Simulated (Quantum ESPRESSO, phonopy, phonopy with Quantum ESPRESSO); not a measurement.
# AlAs (F-43m): phonons against volume, part 2 of 2

Aim: how the vibrations of AlAs shift with volume, and the expansion that follows.

What experiment has found for this phase:
- heat capacity C_P per formula unit 45.8 J/mol/K and bulk modulus 77 GPa near room temperature (given in “High-Throughput Prediction of Finite-Temperature Properties using the Quasi-Harmonic Approximation”, 2016, arXiv:1603.06924)

Quantum ESPRESSO 7.5; DFT LDA, scalar-relativistic, plane waves, GBRV ultrasoft pseudopotentials.

So far. Step 17 (Self-consistent run, V/V0 1.03): The run ends at a pressure of -2.10 GPa. Step 18 (Zone-centre response): The Born charges sum to zero within 0.089 e; the rest is removed before use. Acoustic frequencies in this log differ from zero by the error of the sum rule, which ph.x does not impose.

### Step 19. A displaced supercell

System of this step: AlAs. The cell holds 54 atoms: 27 Al and 27 As. Its edges and angles: a = 12.075 Å, b = 12.075 Å, c = 12.075 Å, α = 60.0°, β = 60.0°, γ = 60.0°. It derives from AlAs, repeated 3×3×3.

disp-00001.in

```
&control
   calculation = 'scf'
   prefix = 'x'
   outdir = './tmp'
   pseudo_dir = './pseudo'
   tprnfor = .true.
   disk_io = 'none'
/
&system
   ibrav = 0
   nat = 54
   ntyp = 2
   ecutwfc = 30.0
   ecutrho = 180.0
   occupations = 'fixed'
   nbnd = 110
/
&electrons
   conv_thr = 1.0d-11
   mixing_beta = 0.7
   electron_maxstep = 100
/
ATOMIC_SPECIES
 Al     26.9815  Al.upf
 As     74.9216  As.upf
CELL_PARAMETERS angstrom
     0.000000000    8.538572253    8.538572253
     8.538572253    0.000000000    8.538572253
     8.538572253    8.538572253    0.000000000
ATOMIC_POSITIONS crystal
 Al     0.001656265   0.000000000   0.000000000
 Al     0.333333333   0.000000000   0.000000000
 Al     0.666666667   0.000000000   0.000000000
 Al     0.000000000   0.333333333   0.000000000
 Al     0.333333333   0.333333333   0.000000000
 Al     0.666666667   0.333333333   0.000000000
 Al     0.000000000   0.666666667   0.000000000
 Al     0.333333333   0.666666667   0.000000000
[... 42 atom lines left out ...]
 As     0.750000000   0.416666667   0.750000000
 As     0.083333333   0.750000000   0.750000000
 As     0.416666667   0.750000000   0.750000000
 As     0.750000000   0.750000000   0.750000000
K_POINTS automatic
 2 2 2 0 0 0
```

Started as:

```console
OMP_NUM_THREADS=1 mpirun -n 4 pw.x -nk 4 -in disp-00001.in > disp-00001.out
```

It took 11 min on 4 MPI ranks of Arm Neoverse V1, shared host.

### Step 20. Phonons, V/V0 1.03

This step: DFT LDA, scalar-relativistic, plane waves, GBRV ultrasoft pseudopotentials (phonopy with Quantum ESPRESSO 4.10.0 / 7.5).

The job ended after 11 min (8 threads).

Phonopy, LO-TO term from ph.x's tensors. Phonon branches along the path, in cm⁻¹:

```tsv
point	branch 1	branch 2	branch 3	branch 4	branch 5	branch 6
Γ	0	0	0	348	348	382
halfway	81	81	143	331	331	383
X	98	98	210	307	307	373
halfway	99	110	205	308	309	367
U	99	132	194	312	316	354
jump to K	99	132	194	312	316	354
halfway	67	98	150	338	340	364
Γ	0	0	0	348	348	382
halfway	58	58	142	341	341	373
L	76	76	206	331	331	352
halfway	93	119	195	320	335	339
W	119	124	190	308	334	335
halfway	109	110	201	308	314	361
X	98	98	210	307	307	373
```

No mode is imaginary beyond numerical noise along the path. The highest zone-centre mode (no LO–TO term) moved by -3.4 % for a volume change of +3.0 %.

The time given is that of the 2 pw.x runs on displaced cells behind this step.

### Step 21. Self-consistent run, V/V0 0.97

This step: DFT LDA, scalar-relativistic, plane waves, GBRV ultrasoft pseudopotentials (Quantum ESPRESSO 7.5).

System of this step: AlAs. It takes space group F-43m (No. 216, cubic). The conventional cell has a = 5.580 Å, b = 5.580 Å, c = 5.580 Å, α = 90.00°, β = 90.00°, γ = 90.00°. Al has 4 As at 2.42 Å nearest. As has 4 Al at 2.42 Å nearest. Farther neighbours are not listed.

scf.in

```
&control
   calculation = 'scf'
   prefix = 'x'
   outdir = './tmp'
   pseudo_dir = './pseudo'
   tprnfor = .true.
   tstress = .true.
/
&system
   ibrav = 0
   nat = 2
   ntyp = 2
   ecutwfc = 30.0
   ecutrho = 180.0
   occupations = 'fixed'
   nbnd = 6
/
&electrons
   conv_thr = 1.0d-12
   mixing_beta = 0.7
   electron_maxstep = 100
/
ATOMIC_SPECIES
 Al     26.9815  Al.upf
 As     74.9216  As.upf
CELL_PARAMETERS angstrom
     0.000000000    2.789815650    2.789815650
     2.789815650    0.000000000    2.789815650
     2.789815650    2.789815650    0.000000000
ATOMIC_POSITIONS crystal
 Al     0.000000000   0.000000000   0.000000000
 As     0.250000000   0.250000000   0.250000000
K_POINTS automatic
 8 8 8 0 0 0
```

Started as:

```console
OMP_NUM_THREADS=1 mpirun -n 8 pw.x -nk 8 -in scf.in > scf.out
```

The job ended after 1.4 s (8 MPI ranks).

The run ends at a pressure of 2.46 GPa.

### Step 22. Zone-centre response

ph.in

```
phonons
&inputph
   prefix = 'x'
   outdir = './tmp'
   fildyn = 'x.dyn'
   tr2_ph = 1.0d-18
   epsil = .true.
/
0.000000000 0.000000000 0.000000000
```

scf.in is that of step 21.

Started as:

```console
OMP_NUM_THREADS=1 mpirun -n 8 ph.x -nk 8 -in ph.in > ph.out
```

Wall time 11 s (8 MPI ranks).

The Born charges sum to zero within 0.083 e; the rest is removed before use. Acoustic frequencies in this log differ from zero by the error of the sum rule, which ph.x does not impose.

### Step 23. A displaced supercell

System of this step: AlAs. The cell holds 54 atoms: 27 Al and 27 As. Its edges and angles: a = 11.836 Å, b = 11.836 Å, c = 11.836 Å, α = 60.0°, β = 60.0°, γ = 60.0°. It derives from AlAs, repeated 3×3×3.

disp-00001.in: that of step 19 with these lines changed.

```diff
@@ -26,7 +26,7 @@
 CELL_PARAMETERS angstrom
-     0.000000000    8.538572253    8.538572253
-     8.538572253    0.000000000    8.538572253
-     8.538572253    8.538572253    0.000000000
+     0.000000000    8.369446950    8.369446950
+     8.369446950    0.000000000    8.369446950
+     8.369446950    8.369446950    0.000000000
 ATOMIC_POSITIONS crystal
- Al     0.001656265   0.000000000   0.000000000
+ Al     0.001689734   0.000000000   0.000000000
  Al     0.333333333   0.000000000   0.000000000
```

Started as:

```console
OMP_NUM_THREADS=1 mpirun -n 4 pw.x -nk 4 -in disp-00001.in > disp-00001.out
```

Elapsed: 9.1 min, on 4 MPI ranks; 36 min of CPU time.

### Step 24. Phonons, V/V0 0.97

This step: DFT LDA, scalar-relativistic, plane waves, GBRV ultrasoft pseudopotentials (phonopy with Quantum ESPRESSO 4.10.0 / 7.5).

Run time: 9.1 min. Hardware: 8 threads; 72 min of CPU time.

Phonopy, LO-TO term from ph.x's tensors. The phonon branches at the labelled points (cm⁻¹):

```tsv
point	branch 1	branch 2	branch 3	branch 4	branch 5	branch 6
Γ	0	0	0	373	373	407
halfway	77	77	153	360	360	407
X	89	89	224	341	341	396
halfway	90	103	219	342	343	390
U	91	128	208	343	348	379
jump to K	91	128	208	343	348	379
halfway	62	98	158	367	367	388
Γ	0	0	0	373	373	407
halfway	54	54	150	368	368	398
L	69	69	216	360	360	377
halfway	87	117	206	350	362	368
W	113	120	204	342	358	366
halfway	101	104	215	342	346	385
X	89	89	224	341	341	396
```

No mode is imaginary beyond numerical noise along the path. The highest zone-centre mode (no LO–TO term) moved by +3.6 % for a volume change of -3.0 %.

The time given is that of the 2 pw.x runs on displaced cells behind this step.

### Step 25. Self-consistent run, V/V0 1.05

This step: DFT LDA, scalar-relativistic, plane waves, GBRV ultrasoft pseudopotentials (Quantum ESPRESSO 7.5).

System of this step: AlAs. The structure is cubic, space group F-43m (No. 216). Conventional cell: a = 5.729 Å, b = 5.729 Å, c = 5.729 Å, α = 90.00°, β = 90.00°, γ = 90.00°. Nearest to Al lie 4 As at 2.48 Å. As has 4 Al at 2.48 Å nearest. Farther neighbours are not listed.

scf.in: that of step 22 with these lines changed.

```diff
@@ -26,5 +26,5 @@
 CELL_PARAMETERS angstrom
-     0.000000000    2.789815650    2.789815650
-     2.789815650    0.000000000    2.789815650
-     2.789815650    2.789815650    0.000000000
+     0.000000000    2.864494731    2.864494731
+     2.864494731    0.000000000    2.864494731
+     2.864494731    2.864494731    0.000000000
 ATOMIC_POSITIONS crystal
```

Started as:

```console
OMP_NUM_THREADS=1 mpirun -n 8 pw.x -nk 8 -in scf.in > scf.out
```

Elapsed: 1.7 s, on 8 MPI ranks.

The run ends at a pressure of -3.32 GPa.

### Step 26. Born charges and dielectric tensor

ph.in is that of step 22.

scf.in is that of step 25.

Started as:

```console
OMP_NUM_THREADS=1 mpirun -n 8 ph.x -nk 8 -in ph.in > ph.out
```

It took 15 s on 8 MPI ranks.

ε∞:

```
10.60  0.00  0.00
 0.00 10.60  0.00
 0.00  0.00 10.60
```

The Born charges sum to zero within 0.092 e; the rest is removed before use. Acoustic frequencies in this log differ from zero by the error of the sum rule, which ph.x does not impose.

### Step 27. Forces on a displaced cell

System of this step: AlAs. The cell holds 54 atoms: 27 Al and 27 As. Cell: a = 12.153 Å, b = 12.153 Å, c = 12.153 Å, α = 60.0°, β = 60.0°, γ = 60.0°. It derives from AlAs, repeated 3×3×3.

disp-00001.in: that of step 23 with these lines changed.

```diff
@@ -26,7 +26,7 @@
 CELL_PARAMETERS angstrom
-     0.000000000    8.369446950    8.369446950
-     8.369446950    0.000000000    8.369446950
-     8.369446950    8.369446950    0.000000000
+     0.000000000    8.593484194    8.593484194
+     8.593484194    0.000000000    8.593484194
+     8.593484194    8.593484194    0.000000000
 ATOMIC_POSITIONS crystal
- Al     0.001689734   0.000000000   0.000000000
+ Al     0.001645681   0.000000000   0.000000000
  Al     0.333333333   0.000000000   0.000000000
```

Started as:

```console
OMP_NUM_THREADS=1 mpirun -n 4 pw.x -nk 4 -in disp-00001.in > disp-00001.out
```

Elapsed: 13 min, on 4 MPI ranks; 51 min of CPU time.

### Step 28. Phonons, V/V0 1.05

This step: DFT LDA, scalar-relativistic, plane waves, GBRV ultrasoft pseudopotentials (phonopy with Quantum ESPRESSO 4.10.0 / 7.5).

It took 13 min on 8 threads; 1.7 h of CPU time.

Phonopy, LO-TO term from ph.x's tensors. The phonon branches at the labelled points (cm⁻¹):

```tsv
point	branch 1	branch 2	branch 3	branch 4	branch 5	branch 6
Γ	0	0	0	340	340	374
halfway	82	82	140	322	322	376
X	101	101	206	296	296	366
halfway	101	112	201	298	298	360
U	101	133	190	302	306	346
jump to K	101	133	190	302	306	346
halfway	68	98	148	330	331	356
Γ	0	0	0	340	340	374
halfway	59	59	139	332	332	366
L	77	77	202	322	322	344
halfway	95	120	191	310	326	332
W	120	125	186	298	324	328
halfway	110	112	197	297	304	354
X	101	101	206	296	296	366
```

No mode is imaginary beyond numerical noise along the path. The highest zone-centre mode (no LO–TO term) moved by -5.6 % for a volume change of +5.0 %.

The time given is that of the 2 pw.x runs on displaced cells behind this step.

### Step 29. Mode Grüneisen parameters

This step: DFT LDA, scalar-relativistic, plane waves, GBRV ultrasoft pseudopotentials (phonopy 4.10.0).

Numbers from this step:

| Item | Value |
| --- | --- |
| share of modes with a negative Grüneisen parameter | 0.333 |

Mean Grüneisen, by row:

```tsv
T (K)	heat-capacity-weighted mean	root mean square
50	-0.594	0.952
100	-0.047	1.039
200	0.388	1.136
300	0.491	1.159
500	0.546	1.171
800	0.565	1.175
```

Mean mode Grueneisen parameter against wavenumber:

```tsv
wavenumber (cm⁻¹)	mean mode Grueneisen parameter
7	-
20	-0.855
33	-0.673
46	-0.674
59	-0.766
73	-0.961
86	-0.948
99	-0.913
112	-0.431
125	-0.287
139	0.306
152	1
165	0.986
178	0.988
191	1.03
205	1.03
218	1.08
231	-
244	-
257	-
271	-
284	-
297	-
310	-
323	1.68
336	1.51
350	1.36
363	1.2
376	1.08
389	1.03
```

Volume series, by row:

```tsv
V/V0	V (Å³/atom)	pressure (GPa)	E - E0 (meV/atom)	gap (eV)	zero-point energy (meV/atom)	lowest on the path (cm⁻¹)	highest at Gamma without the LO-TO term (cm⁻¹)
0.97	21.71	2.461	5.151	1.256	45.42	0	373.2
0.985	22.05	1.183	1.263	1.283	44.75	0	366.7
1	22.38	0.003	0	1.31	44.07	0	360.3
1.015	22.72	-1.089	1.088	1.335	43.4	0	354.1
1.03	23.06	-2.097	4.386	1.359	42.73	0	348.1
1.05	23.5	-3.321	11.93	1.389	41.88	0	340.3
```

The optical frequency at Gamma without the LO-TO term, mode 4 by V/V0:

```tsv
V/V0	optical frequency at Gamma without the LO-TO term, mode 4 (cm⁻¹)
0.9700	373
0.9850	367
1.0000	360
1.0150	354
1.0300	348
1.0500	340
```

Grüneisen at points, by row:

```tsv
point	branch	frequency (cm⁻¹)	mode Grüneisen parameter
Γ	4	360.3	1.17
Γ	6	394.1	1.06
X	1	94.3	-1.67
X	3	216.8	1.07
X	4	323.4	1.77
X	6	384	0.98
U	1	95.2	-1.37
U	2	130.2	-0.57
U	3	201.5	1.17
U	4	327.2	1.59
U	5	331.5	1.64
U	6	366.1	1.16
K	1	95.2	-1.37
K	2	130.2	-0.57
K	3	201.5	1.17
K	4	327.2	1.59
K	5	331.5	1.64
K	6	366.1	1.16
L	1	72.6	-1.46
L	3	211.3	0.87
L	4	345.5	1.42
L	6	363.9	1.18
W	1	116.2	-0.77
W	2	122.2	-0.61
W	3	197.1	1.21
W	4	325	1.74
W	5	346.2	1.1
W	6	350	1.54
```

### Step 30. Quasi-harmonic fit by phonopy

This step gave:

```yaml
volume_expansion_coefficient_at_300_k: 11.49 1e-6/K
isothermal_bulk_modulus_at_300_k: 72.44 GPa
c_p_at_300_k: 22.05 J/mol-atom/K
grueneisen_parameter_at_300_k: 0.513
```

The energy (each curve on its own zero) by volume; values in meV/atom:

```tsv
volume (Å³/atom)	static	F at 0 K	F at 300 K	F at 900 K
21.713	5.15	6.86	7.23	10.1
22.049	1.26	2.31	2.63	4.64
22.385	0	0.36	0.54	1.39
22.721	1.09	0.77	0.75	0.32
23.056	4.39	3.41	3.17	1.43
23.504	11.9	10.1	9.49	5.9
```

Phonopy-qha, vinet fit of F(V) at each temperature; no electronic free energy. Qha vinet, by row:

```tsv
T (K)	fitted volume (Å³/atom)	alpha_V (1e-6/K)	B_T (GPa)	C_P (J/mol-atom/K)	Grueneisen
100	22.49	-0.15	74.22	11.65	-0.01318
150	22.49	4.46	73.83	16.27	0.2736
200	22.5	7.84	73.38	19.18	0.4067
250	22.51	10.03	72.91	20.95	0.4743
300	22.52	11.49	72.44	22.05	0.513
350	22.53	12.5	71.97	22.78	0.5375
400	22.55	13.25	71.51	23.28	0.5544
450	22.56	13.82	71.07	23.64	0.5668
500	22.58	14.29	70.63	23.91	0.5764
550	22.59	14.68	70.21	24.12	0.5842
600	22.61	15	69.8	24.28	0.5906
650	22.63	15.29	69.4	24.41	0.5961
700	22.65	15.55	69.02	24.52	0.6012
750	22.66	15.79	68.65	24.61	0.6056
800	22.68	16	68.3	24.69	0.6096
850	22.7	16.2	67.97	24.75	0.6132
```

The volume expansion coefficient, phonopy-qha, Vinet by temperature:

```tsv
temperature (K)	volume expansion coefficient, phonopy-qha, Vinet (1e-6/K)
75	-2.11
100	-0.15
125	2.23
150	4.46
175	6.33
200	7.84
225	9.06
250	10.0
275	10.8
300	11.5
325	12.0
350	12.5
375	12.9
400	13.2
425	13.6
450	13.8
475	14.1
500	14.3
525	14.5
550	14.7
575	14.8
600	15
625	15.2
650	15.3
675	15.4
700	15.6
725	15.7
750	15.8
775	15.9
800	16
825	16.1
850	16.2
875	16.3
```

The fit gives a volume expansion of 11.5 × 10⁻⁶/K at 300 K.

### Step 31. Results

| Item | Value |
| --- | --- |
| volume expansion coefficient at 300 K | 11.49 1e-6/K |
| isothermal bulk modulus at 300 K | 72.44 GPa |
| C_P at 300 K | 22.05 J/mol-atom/K |
| Grüneisen parameter at 300 K | 0.513 |
| mean mode Grüneisen parameter at 300 K | 0.491 |

**Reading.** Near room temperature AlAs expands by 11.5 × 10⁻⁶/K in volume by LDA, with C_P = 22.1 J/(mol K) per mole of atoms and B_T = 72.4 GPa. C_P at room temperature is 88 % of the classical 3R an atom, so the stiffest modes are still partly frozen out. A measured bulk modulus near room temperature is 77 GPa (arXiv:1603.06924); the calculated 72.4 GPa differs by -6 %. The table does not say whether its value is isothermal or adiabatic. A measured heat capacity per formula unit near room temperature is 45.8 J/mol/K (arXiv:1603.06924); the calculated 44.1 J/mol/K differs by -4 %. The heat-capacity-weighted Grüneisen parameter goes from -0.594 at 50 K to 0.565 at 800 K; 33 % of the modes stiffen on expansion. Weighting γ by the density of states and each mode's heat capacity at 300 K, the lowest third of the frequency range (cuts at 130 and 270 cm⁻¹) pulls the cell inward, while the rest pushes it outward. Among the labelled points γ is largest for branch 4 at X (323 cm⁻¹, 1.8) and most negative for branch 1 at X (94.3 cm⁻¹, -1.7). The supercell is 9.9 Å across at its narrowest and was not tested against a larger one: only its own wavevectors are exact, and acoustic branches between them, with the entropy at low temperature, can be off.

[Logs are printed without paths, hosts, clocks, repeated set-up lines and the standing remarks that a program may print on its own settings, such as how far it seeks lower states.]

[Hosts, paths, dates, database ids (printed as entryN), source tags and the programs' standing remarks are cut or masked in the printed files.]

[A step with changed settings may run another functional than the one named; its input shows which.]

[Of the runs on displaced cells, only some may be shown.]
